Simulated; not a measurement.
# Sc3InC (Pm-3m): heat capacity C_V against temperature, fitted and tested on a withheld row

System: Sc3InC (Pm-3m), 3 Sc, 1 In and 1 C in the cell. Cell as run: a = 4.502, b = 4.502, c = 4.502 Å, angles 90.0, 90.0, 90.0°, 5 atoms. From the study “Sc3InC (Pm-3m): from the cell to its phonons”.

Method: DFT PBEsol, scalar-relativistic, plane waves, PAW; PAW set soft_1. Settings shared by all rows: cutoff 420 eV, 8×8×8 k-mesh, 4×4×4 q-mesh, Methfessel-Paxton occupations, smearing width 0.2 eV, PAW set soft 1. These are harmonic frequencies at zero temperature: anharmonic shifts, linewidths and thermal expansion are left out.

Harmonic thermodynamic functions per atom, from the density of states. Interpolated from a 4×4×4 q mesh.

Results; the value marked ? is withheld:

```
temperature (K)  heat capacity C_V (J/mol-atom/K)
              0                              0.00
             50                              4.46
            100                             11.76
            200                             18.85
            300                             21.66
            400                                 ?
            500                             23.62
            600                             24.00
            700                             24.24
            800                             24.40
            900                             24.51
           1000                             24.59
```

Fit the rows given and predict the heat capacity C_V at temperature = 400 K.

**Law.** At high temperature the harmonic heat capacity approaches 3R as C_V = 3R (1 − Θ²/20T² + b/T⁴), a parabola in 1/T², with Θ the second-moment Debye temperature. Only rows above 0.85 × 3R are used. In symbols, C_V = c0 + c1 w + c2 w², w = 10⁴/T², with heat capacity C_V in J/mol-atom/K.

**Fit.** Least squares on 7 rows gives c0 = 24.9314, c1 = -34.7677 and c2 = 47.933.

```
temperature (K)         w  computed     fit  computed − fit
            300   0.11111     21.66  21.660           0.000
            500      0.04     23.62  23.617           0.003
            600  0.027778     24.00  24.003          -0.003
            700  0.020408     24.24  24.242          -0.002
            800  0.015625     24.40  24.400           0.000
            900  0.012346     24.51  24.509           0.001
           1000      0.01     24.59  24.589           0.001
```

The intercept, 24.93, stands against 3R = 24.94 J/(mol K). From the linear term, Θ = √(−20 × 10⁴ c1 / c0) = 528 K.

**Prediction.** At temperature = 400 K, w = 0.0625, so the law predicts 22.946 J/mol-atom/K. The computed value is 22.95 J/mol-atom/K, within one unit of its last digit of the prediction. The row lies between fitted rows, so this is an interpolation. The miss is of the size of the rounding of the printed values.

The run (DFPT phonons, PBEsol, Sc3InC, 5 atoms, k-mesh 8×8×8, cutoff 420 eV, q-mesh 4×4×4) took 22 min on 4 threads of Arm Neoverse V1, shared host.

[Logs are printed without paths, hosts, clocks, repeated set-up lines and the standing remarks that a program may print on its own settings, such as how far it seeks lower states.]

[Hosts, paths, dates, database ids (printed as entryN), source tags and the programs' standing remarks are cut or masked in the printed files.]
